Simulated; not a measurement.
## Quasi-harmonic thermodynamics of Mg3Sb2 (P-3m1)

How much does Mg3Sb2 expand with temperature?

Method: DFT LDA, scalar-relativistic, plane waves, PAW; PAW set soft_1.

The database entry behind the starting cell differs from later determinations by our own check (about 0.5 % long), so it need not match the best structure at ambient conditions.

## Step 1: Set-up

Symmetry: P-3m1, No. 164, trigonal system. The conventional cell has a = 4.582 Å, b = 4.582 Å, c = 7.244 Å, α = 90.00°, β = 90.00°, γ = 120.00°. Nearest to Mg lie 4 Sb at 2.82 to 2.86 Å. Nearest to Mg lie 6 Sb at 3.15 Å. Nearest to Sb lie 7 Mg at 2.82 to 3.15 Å. Farther neighbours are not listed.

## Step 2: A first coarse run

A cheap single point shows whether the cell is a metal or an insulator and how far it is from rest; that sets the k-mesh and the occupations of what follows.

Contents of input.yaml:

```yaml
crystal:
  lattice:
    - [4.582, 0.0, 0.0]
    - [-2.291, 3.9681284001, 0.0]
    - [0.0, 0.0, 7.244]
  atoms:
    - { symbol: Mg, position: [0.3333333333, 0.6666666667, 0.63] }
    - { symbol: Mg, position: [0.6666666667, 0.3333333333, 0.37] }
    - { symbol: Mg, position: [0.0, 0.0, 0.0] }
    - { symbol: Sb, position: [0.3333333333, 0.6666666667, 0.235] }
    - { symbol: Sb, position: [0.6666666667, 0.3333333333, 0.765] }
kpoints:
  mp_grid: { grid: [6, 6, 4] }
hamiltonian:
  xc: lda
  pseudopotentials: { kind: paw, paw: { folder: soft_1 }, xc_functional: pbe }
scf:
  occupations: { method: gaussian, width: 0.1 }
  lower_state_search: "off"
output:
  forces: true
  stress: true
  eigenvalues: true
```

Run with:

```
$ dft run input.yaml --threads 4 --pin off --max-ram 16384MiB --backend cpu --events-out ev --progress --plain --runs-dir out
```

Numbers of over 12 decimals in the logs are rounded to 6 here.

Output:

```text
Engine: dft, aarch64-unknown-linux-gnu
Pseudopotentials: kind: paw
Pseudopotential: Mg, paw, valence charge 10, recommended cutoff 420 eV (normal), soft_1/Mg.paw
Pseudopotential: Sb, paw, valence charge 15, recommended cutoff 420 eV (normal), soft_1/Sb.paw
Functional definition: SPW92
  exchange = slater_x
  correlation = pw_c
Crystal: 5 atoms, lattice volume = 131.710 Å³
Basis set: ecut = 420 eV, 2599 PW (Γ)
Bands: 36, of which v1, the nominal top of the filled ones, is band 30 counted from 1 (29 counted from 0)
Symmetry: 12 space group operations
Space group: P-3m1 (ITA 164), of the structure as read, at distance tolerance 5.1e-5 Å
k-points: 24 of 144
Non-local potential: Mg, projectors of the file, l = 0: 3, l = 1: 2, l = 2: 1
Non-local potential: Sb, projectors of the file, l = 0: 2, l = 1: 2, l = 2: 2, l = 3: 1
PAW form: soft (Blöchl's): semilocal exchange-correlation on the pseudo side does not see the compensation charge
PAW frozen core: Mg, regenerated for the run's functional, and the local potential with it (the file was generated under x = pbe(κ = 0.804, μ = 0.219515), c = pbe(β = 0.066725))
PAW frozen core: Sb, regenerated for the run's functional, and the local potential with it (the file was generated under x = pbe(κ = 0.804, μ = 0.219515), c = pbe(β = 0.066725))
PAW one-centre angular grid: Mg, 110 points (default); XC on 64 Gauss nodes
PAW one-centre angular grid: Sb, 590 points (default); XC on 64 Gauss nodes
Initial density: superposition of atomic densities (chi_scale 0.1, normalization cell, long waves kept (reshape's long-wave potential 0.05 eV rms))
Initial wavefunctions: pseudopotential atomic-orbital guess
Functional: x = slater, c = lda
SCF iter   1: F=—  HF=-18378.777468 eV  |F-HF|=—  |Δ(HF+E_count)|=         —  Δρ=2.73e-2  dr2=1.31e0  ethr=3.10e-3  ⟨swp⟩=7.9  Hψ=4117  notcnv=0
preconditioner: auto → Resta (q_TF=auto, 2.393 Å⁻¹)  ε∞=4.2  [insulator: Δε(μ)=0.321 eV  Ē_g=7.200 eV  σ=0.100 eV  W_gap=0.98  n_scr=34 (ndim 8)  ℏωp=12.9 eV  f_vac=0.003  D(μ)=0.02/eV (n_scr^D=0)  ε∞_Penn≈4.2]
SCF iter   2: F=—  HF=-18378.528022 eV  |F-HF|=—  |Δ(HF+E_count)|=   2.49e-1  Δρ=1.39e-2  dr2=2.51e-1  ethr=2.18e-3  ⟨swp⟩=4.0  Hψ=1635  notcnv=0  defer=34
SCF iter   3: F=—  HF=-18378.519400 eV  |F-HF|=—  |Δ(HF+E_count)|=   8.62e-3  Δρ=4.15e-3  dr2=2.63e-2  ethr=4.19e-4  ⟨swp⟩=2.3  Hψ=1120  notcnv=0  defer=34
SCF iter   4: F=—  HF=-18378.518851 eV  |F-HF|=—  |Δ(HF+E_count)|=   5.49e-4  Δρ=5.76e-4  dr2=6.26e-4  ethr=4.39e-5  ⟨swp⟩=2.0  Hψ=982  notcnv=0  defer=34
SCF iter   5: F=—  HF=-18378.519008 eV  |F-HF|=—  |Δ(HF+E_count)|=   1.57e-4  Δρ=1.39e-4  dr2=4.65e-5  ethr=1.04e-6  ⟨swp⟩=2.0  Hψ=1201  notcnv=0  defer=10
automatic band count: iteration 5 solves 35 bands in place of 36: the levels show a gap, and the empty bands left out lie too high to hold charge; the band table lists the bands solved (type scf.n_extra_bands for more)
SCF iter   6: F=—  HF=-18378.519010 eV  |F-HF|=—  |Δ(HF+E_count)|=   2.67e-6  Δρ=4.36e-5  dr2=3.93e-6  ethr=7.75e-8  ⟨swp⟩=2.0  Hψ=1491  notcnv=0  defer=10
SCF iter   7: F=—  HF=-18378.519011 eV  |F-HF|=—  |Δ(HF+E_count)|=   3.18e-7  Δρ=1.10e-5  dr2=1.96e-7  ethr=6.54e-9  ⟨swp⟩=2.0  Hψ=1550  notcnv=0  defer=10
SCF iter   8: F=-18378.519011 eV  HF=-18378.519011 eV  |F-HF|=5.15e-9  |Δ(HF+E_count)|=   4.40e-8  Δρ=2.34e-6  dr2=7.83e-9  ethr=1.67e-10  ⟨swp⟩=8.8  Hψ=3635  notcnv=0
SCF 1 converged in 8 iterations: F = -18378.519011 eV  dr2 = 7.83e-9
  greatest PAW one-centre occupation: 1.000 electrons in one spin orbital (limit 2), on the Mg atom at site 1 (counted from 0), in its partial waves of l = 0
SCF converged after 8 iterations
Free energy (F): -18378.519011 eV
Harris-Foulkes:  -18378.519011 eV  (|F-HF|=5.15e-9)
Internal energy: -18378.518813 eV  (E = F + TS)
E sigma→0 (E₀):  -18378.518912 eV
Entropy (-TS):   -0.000198 eV (-0.040 meV/atom)
Fermi energy:    7.125473 eV
--- Per-component energies (eV) ---
  E_band       = -1438.019711
  E_kinetic    = 542.088919
  E_local      = -8606.942215  (includes V_loc(G=0)·N_el)
  E_nonlocal   = 1378.779083
  E_hartree    = 3199.315290
  E_xc         = -275.146491
  E_vxc        = -284.133783  (∫ρ·V_xc dr)
  E_paw        = -9637.752065  (= ΣΔE_a)
  E_vpaw       = -866.435619  (= ΣTr[D̂ρ^β])
  E_aug_tail   = -0.000170  (compensation charges beyond the density's cutoff)
  E_ewald      = -4980.430225
  E_core_change = 1.569060  (= ΣΔE_core)
  E_smearing   = -0.000198  (= −TS)
  E_closure    = 0.000000  (closes the sum)
  Σ components = -18378.519011   (vs F -18378.519011, Δ=0.00e0)
--- Forces (eV/Å), atoms counted from 1 ---
  atom   1  Mg     0.00000000    -0.00000000     0.14963215
  atom   2  Mg    -0.00000000     0.00000000    -0.14963215
  atom   3  Mg    -0.00000000     0.00000000     0.00000000
  atom   4  Sb    -0.00000000     0.00000000    -0.34447691
  atom   5  Sb     0.00000000    -0.00000000     0.34447691
  max |Σ_I F_I| component: 9.25e-18 eV/Å
--- Stress (GPa, compression-positive) ---
       -2.207700      -0.000000      -0.000000
        0.000000      -2.207700      -0.000000
       -0.000000       0.000000      -1.475024
  P = ⅓ Tr σ = -1.9635 GPa (-19.635 kbar)
--- Band table (eV; the first three rows and the last of 24) ---
  k-point 0: bands = [... 26 lower, 5.9910, 6.6959, 6.6959, 7.0051, 8.0191, 8.2749, 10.1681, 10.1681, ... 1 higher]
  k-point 1: bands = [... 26 lower, 6.0809, 6.0809, 6.5964, 6.5964, 8.4297, 8.8658, 9.9621, 9.9621, ... 1 higher]
  k-point 2: bands = [... 26 lower, 6.2486, 6.2486, 6.4172, 6.4172, 8.8270, 8.8658, 9.8578, 9.8578, ... 1 higher]
  k-point 23: bands = [... 26 lower, 3.2112, 3.7330, 6.0738, 6.0738, 8.9335, 8.9335, 9.4337, 9.6667, ... 1 higher]
```

It took 3.6 s on 4 threads of Arm Neoverse V1, shared host; peak memory 0.43 GiB.

This step gave:

```yaml
pressure: -1.963 GPa
volume_per_atom: 26.34 Å³/atom
gap_on_the_k_mesh: 0.2634 eV
```

Force by atom:

| atom | x (eV/Å) | y (eV/Å) | z (eV/Å) | size |
| --- | --- | --- | --- | --- |
| Mg1 | 0.000 | 0.000 | 0.150 | 0.150 |
| Mg2 | 0.000 | 0.000 | -0.150 | 0.150 |
| Mg3 | 0.000 | 0.000 | 0.000 | 0.000 |
| Sb4 | 0.000 | 0.000 | -0.344 | 0.344 |
| Sb5 | 0.000 | 0.000 | 0.344 | 0.344 |

The start is under -2.0 GPa at this level and looks like an insulator or semiconductor on this mesh.

## Step 3: Finding the static equilibrium

Phonons are second derivatives about a minimum, so cell and atoms are relaxed first, inside the symmetry of the start.

input.yaml: that of step 2 with these lines changed.

```diff
@@ -12,3 +12,3 @@
 kpoints:
-  mp_grid: { grid: [6, 6, 4] }
+  mp_grid: { grid: [9, 9, 6] }
 hamiltonian:
@@ -17,3 +17,3 @@
 scf:
-  occupations: { method: gaussian, width: 0.1 }
+  occupations: { method: gaussian, width: 0.01 }
   lower_state_search: "off"
@@ -23 +23,6 @@
   eigenvalues: true
+relax:
+  adjacent_minimum: "off"
+  f_tol: 0.005
+  max_steps: 80
+  cell: { stress_tol: 0.05 }
```

Output:

```text
[...]
Crystal: 5 atoms, lattice volume = 131.710 Å³
Basis set: ecut = 420 eV, 2599 PW (Γ)
Bands: 36, of which v1, the nominal top of the filled ones, is band 30 counted from 1 (29 counted from 0)
Symmetry: 12 space group operations
[...]
k-points: 62 of 486
[...]
SCF iter   1: F=—  HF=-18378.790158 eV  |F-HF|=—  |Δ(HF+E_count)|=         —  Δρ=2.72e-2  dr2=1.30e0  ethr=3.10e-3  ⟨swp⟩=8.2  Hψ=10746  notcnv=0
[...]
SCF iter   8: F=-18378.532102 eV  HF=-18378.532102 eV  |F-HF|=2.46e-9  |Δ(HF+E_count)|=   4.13e-8  Δρ=1.88e-6  dr2=5.21e-9  ethr=1.67e-10  ⟨swp⟩=11.5  Hψ=10306  notcnv=0
SCF 1 converged in 8 iterations: F = -18378.532102 eV  dr2 = 5.21e-9
[...]
relax step   1: F+E_penalty+E_count = -18378.53210217 eV  Δ(F+E_penalty+E_count) = +0.000e0 eV  max|allowed force component| = 3.464e-1 eV/Å  Δτ_max = 0.0000 Å  P = -1.961 GPa  Ω = 131.710 Å³  (8 SCF iters, dr2 threshold 1.00e-7 eV, accepted)
Crystal: 5 atoms, lattice volume = 123.519 Å³
Basis set: ecut = 420 eV, 2429 PW (Γ)
[...]
iter 1 solved again at ethr=3.18e-5 eV; its pass at ethr=3.10e-3 eV (dr2=1.91e-2 eV) is discarded
[...]
SCF iter   6: F=-18378.594645 eV  HF=-18378.594645 eV  |F-HF|=5.56e-8  |Δ(HF+E_count)|=   1.57e-7  Δρ=6.80e-6  dr2=5.68e-8  ethr=8.33e-10  ⟨swp⟩=7.0  Hψ=10472  notcnv=0
SCF 2 converged in 6 iterations: F = -18378.594645 eV  dr2 = 5.68e-8
[...]
relax step   2: F+E_penalty+E_count = -18378.59464458 eV  Δ(F+E_penalty+E_count) = -6.254e-2 eV  max|allowed force component| = 2.657e-1 eV/Å  Δτ_max = 0.1202 Å  P = +0.262 GPa  Ω = 123.519 Å³  energy of the carried Pulay correction = +5.966e-4 eV  (6 SCF iters, dr2 threshold 5.00e-7 eV, accepted)
Crystal: 5 atoms, lattice volume = 124.937 Å³
[...]
SCF iter   6: F=-18378.607171 eV  HF=-18378.607171 eV  |F-HF|=2.17e-8  |Δ(HF+E_count)|=   3.75e-7  Δρ=5.16e-6  dr2=5.28e-8  ethr=8.33e-10  ⟨swp⟩=6.2  Hψ=9336  notcnv=0
SCF 3 converged in 6 iterations: F = -18378.607171 eV  dr2 = 5.28e-8
relax step   3: F+E_penalty+E_count = -18378.60717120 eV  Δ(F+E_penalty+E_count) = -1.253e-2 eV  max|allowed force component| = 1.554e-2 eV/Å  Δτ_max = 0.0460 Å  P = -0.078 GPa  Ω = 124.937 Å³  energy of the carried Pulay correction = +4.906e-4 eV  (6 SCF iters, dr2 threshold 5.00e-7 eV, accepted)
[...]
relax step   4: F+E_penalty+E_count = -18378.60732600 eV  Δ(F+E_penalty+E_count) = -1.548e-4 eV  max|allowed force component| = 3.686e-3 eV/Å  Δτ_max = 0.0034 Å  P = -0.016 GPa  Ω = 124.756 Å³  energy of the carried Pulay correction = +5.041e-4 eV  (4 SCF iters, dr2 threshold 3.25e-8 eV, accepted)
[...]
SCF iter   5: F=-18378.606842 eV  HF=-18378.606842 eV  |F-HF|=1.09e-11  |Δ(HF+E_count)|=  3.27e-11  Δρ=1.29e-7  dr2=3.28e-11  ethr=1.00e-12  ⟨swp⟩=5.0  Hψ=8610  notcnv=0
SCF 5 converged in 5 iterations: F = -18378.606842 eV  dr2 = 3.28e-11
relax step   5: F+E_penalty+E_count = -18378.60684222 eV  Δ(F+E_penalty+E_count) = +4.838e-4 eV  max|allowed force component| = 3.696e-3 eV/Å  Δτ_max = 0.0000 Å  P = -0.017 GPa  Ω = 124.756 Å³  stress off target by 1.81e-2 GPa  SCF on the basis re-selected at this cell (its energy is not comparable with the rows above)  (5 SCF iters)
basis re-selected at this cell: Δ(F+E_penalty+E_count) = +4.838e-4 eV, ΔP = -0.001 GPa vs the last step (what re-selecting the basis moved, of the pressure what is left beyond the Pulay correction that the steps carried, after the strain that the cell walked since its last selection, with what the two solves' SCF thresholds leave and, on support functions, any second-order correction that the steps lacked; it is no measure of the basis error at this ecutwfc). The dense FFT grid was sized anew with the basis: this SCF ran on 32×32×48 points, the steps before it on 32×32×50, so part of this shift can come from that change (see relax.cell in the input reference). [rest of the remark cut]
SCF converged after 5 iterations
Free energy (F): -18378.606842 eV
[...]
Internal energy: -18378.606842 eV  (E = F + TS)
E sigma→0 (E₀):  -18378.606842 eV
Fermi energy:    7.786607 eV
[...]
--- Forces (eV/Å), atoms counted from 1 ---
  atom   1  Mg    -0.00000000    -0.00000000     0.00369585
  atom   2  Mg     0.00000000     0.00000000    -0.00369585
  atom   3  Mg     0.00000000     0.00000000     0.00000000
  atom   4  Sb     0.00000000     0.00000000     0.00193607
  atom   5  Sb    -0.00000000    -0.00000000    -0.00193607
  max |Σ_I F_I| component: 2.31e-17 eV/Å
--- Stress (GPa, compression-positive) ---
       -0.018097      -0.000000       0.000000
        0.000000      -0.018097       0.000000
        0.000000       0.000000      -0.013476
  P = ⅓ Tr σ = -0.0166 GPa (-0.166 kbar)
--- Band table (eV; the first three rows and the last of 62) ---
  k-point 0: bands = [... 26 lower, 6.5722, 7.3071, 7.3071, 7.7292, 8.9256, 8.9670, 10.8111, 10.8111, ... 2 higher]
  k-point 1: bands = [... 26 lower, 6.6177, 6.9335, 7.2565, 7.2565, 9.0408, 9.4806, 10.6707, 10.6707, ... 2 higher]
  k-point 2: bands = [... 26 lower, 6.7455, 6.7455, 7.1171, 7.1171, 9.2607, 9.8043, 10.5044, 10.5044, ... 2 higher]
  k-point 61: bands = [... 26 lower, 3.5365, 4.2451, 6.6946, 6.6946, 9.5035, 9.5035, 10.2250, 10.3556, ... 2 higher]
--- Relaxed structure (4 steps of the walk, 4 accepted, 1 SCFs on fresh bases) ---
  F+E_penalty+E_count = -18378.60684222 eV   max|allowed force component| = 3.696e-3 eV/Å   (the final SCF, on the basis selected at the relaxed cell)
  cell:  # Å, volume = 124.7563 Å³
    - [4.499230, 0, -2.09643329298104e-17]
    - [-2.249615, 3.896447, 1.0482166464905197e-17]
    - [-3.3143960660043133e-17, 0, 7.116319]
  atoms:
    - { symbol: Mg, position: [0.333333, 0.666667, 0.632146] }
    - { symbol: Mg, position: [0.666667, 0.333333, 0.367854] }
    - { symbol: Mg, position: [0, 0, 0] }
    - { symbol: Sb, position: [0.333333, 0.666667, 0.224540] }
    - { symbol: Sb, position: [0.666667, 0.333333, 0.775460] }
```

It took 23 s on 4 threads; peak memory 0.55 GiB.

Relaxation path:

| step | energy less that of the first step (eV) | largest force component (eV/Å) | pressure (GPa) | volume (Å³) |
| --- | --- | --- | --- | --- |
| 1 | 0.0000 | 0.3464 | -1.96 | 131.71 |
| 2 | -0.0625 | 0.2657 | 0.26 | 123.52 |
| 3 | -0.0751 | 0.0155 | -0.08 | 124.94 |
| 4 | -0.0752 | 0.0037 | -0.02 | 124.76 |
| 5* | -0.0747 | 0.0037 | -0.02 | 124.76 |

Relaxation steps marked * repeat the geometry before them on a plane-wave basis chosen anew for their cell, so energy and pressure can jump there.

The run keeps the 12 symmetry operations that it works with, so distortions that break them were not tested.

| conventional cell, symmetrised | before | after | change |
| --- | --- | --- | --- |
| a (Å) | 4.582 | 4.499 | -1.8 % |
| b (Å) | 4.582 | 4.499 | -1.8 % |
| c (Å) | 7.244 | 7.116 | -1.8 % |
| volume (Å³/atom) | 26.34 | 24.95 | -5.3 % |

The atoms that moved most (Å, as changes of fractional coordinates times the final cell):

| atom | dx | dy | dz | length |
| --- | --- | --- | --- | --- |
| Sb5 | 0.000 | 0.000 | 0.074 | 0.074 |
| Sb4 | 0.000 | 0.000 | -0.074 | 0.074 |
| Mg1 | 0.000 | 0.000 | 0.015 | 0.015 |
| Mg2 | 0.000 | 0.000 | -0.015 | 0.015 |

Final coordinates:

```cif
data_structure
_symmetry_space_group_name_H-M 'P 1'
_symmetry_Int_Tables_number 1
_cell_length_a 4.4992
_cell_length_b 4.4992
_cell_length_c 7.1163
_cell_angle_alpha 90.000
_cell_angle_beta 90.000
_cell_angle_gamma 120.000
_cell_volume 124.76
loop_
_atom_site_label
_atom_site_type_symbol
_atom_site_fract_x
_atom_site_fract_y
_atom_site_fract_z
_atom_site_occupancy
Mg1 Mg 0.33333 0.66667 0.63215 1
Mg2 Mg 0.66667 0.33333 0.36785 1
Mg3 Mg 0.00000 0.00000 0.00000 1
Sb4 Sb 0.33333 0.66667 0.22454 1
Sb5 Sb 0.66667 0.33333 0.77546 1
```

This step gave:

```yaml
pressure: -0.01656 GPa
gap_on_the_k_mesh: 0.1164 eV
volume_per_atom: 24.95 Å³/atom
```

The relaxation ends with a largest force component of 0.0037 eV/Å and a pressure of -0.02 GPa.

## Step 4: Tight relaxation

The relaxation is repeated with tighter thresholds on force and stress, since phonons are sensitive to what is left; a change of mesh or smearing in the input moves the cell too.

input.yaml, the sections that differ from step 3:

```yaml
crystal:
  lattice:
    - [4.4992300255, 0.0, 0.0]
    - [-2.2496150128, 3.8964474996, 0.0]
    - [0.0, 0.0, 7.1163185134]
  atoms:
    - { symbol: Mg, position: [0.3333333333, 0.6666666667, 0.6321458428] }
    - { symbol: Mg, position: [0.6666666667, 0.3333333333, 0.3678541572] }
    - { symbol: Mg, position: [0.0, 0.0, 0.0] }
    - { symbol: Sb, position: [0.3333333333, 0.6666666667, 0.2245401744] }
    - { symbol: Sb, position: [0.6666666667, 0.3333333333, 0.7754598256] }
kpoints:
  mp_grid: { grid: [10, 10, 6] }
relax:
  adjacent_minimum: "off"
  f_tol: 0.001
  max_steps: 60
  cell: { stress_tol: 0.01 }
# hamiltonian, scf, output: as in step 3
```

Output:

```text
[...]
Crystal: 5 atoms, lattice volume = 124.756 Å³
Basis set: ecut = 420 eV, 2429 PW (Γ)
Bands: 36, of which v1, the nominal top of the filled ones, is band 30 counted from 1 (29 counted from 0)
Symmetry: 12 space group operations
[...]
k-points: 72 of 600
[...]
cell:  # Å, volume = 124.7125 Å³
    - [4.498618, 2.886357044624097e-11, 0]
    - [-2.249309, 3.895917, 0]
    - [0, 0, 7.115757]
  atoms:
    - { symbol: Mg, position: [0.333333, 0.666667, 0.632270] }
    - { symbol: Mg, position: [0.666667, 0.333333, 0.367730] }
    - { symbol: Mg, position: [0, 0, 0] }
    - { symbol: Sb, position: [0.333333, 0.666667, 0.224603] }
    - { symbol: Sb, position: [0.666667, 0.333333, 0.775397] }
[key lines of the parts left out:]
SCF converged after 8 iterations
Free energy (F): -18378.607443 eV
Fermi energy:    7.790462 eV
P = ⅓ Tr σ = 0.0047 GPa (0.047 kbar)
```

Elapsed: 15 s, on 4 threads; peak memory 0.56 GiB.

Little changed from the start: no atom moved by 0.005 Å and no cell edge by 0.1 %.

Numbers from this step:

* pressure: 0.004708 GPa
* gap on the k-mesh: 0.1153 eV
* volume per atom: 24.94 Å³/atom

The residual pressure is 0.0047 GPa, small enough for phonons.

(Part 1 of 2 ends here.)

[Logs are printed without paths, hosts, clocks, repeated set-up lines and the standing remarks that a program may print on its own settings, such as how far it seeks lower states.]

[Hosts, paths, dates, database ids (printed as entryN), source tags and the programs' standing remarks are cut or masked in the printed files.]

[A step with changed settings may run another functional than the one named; its input shows which.]
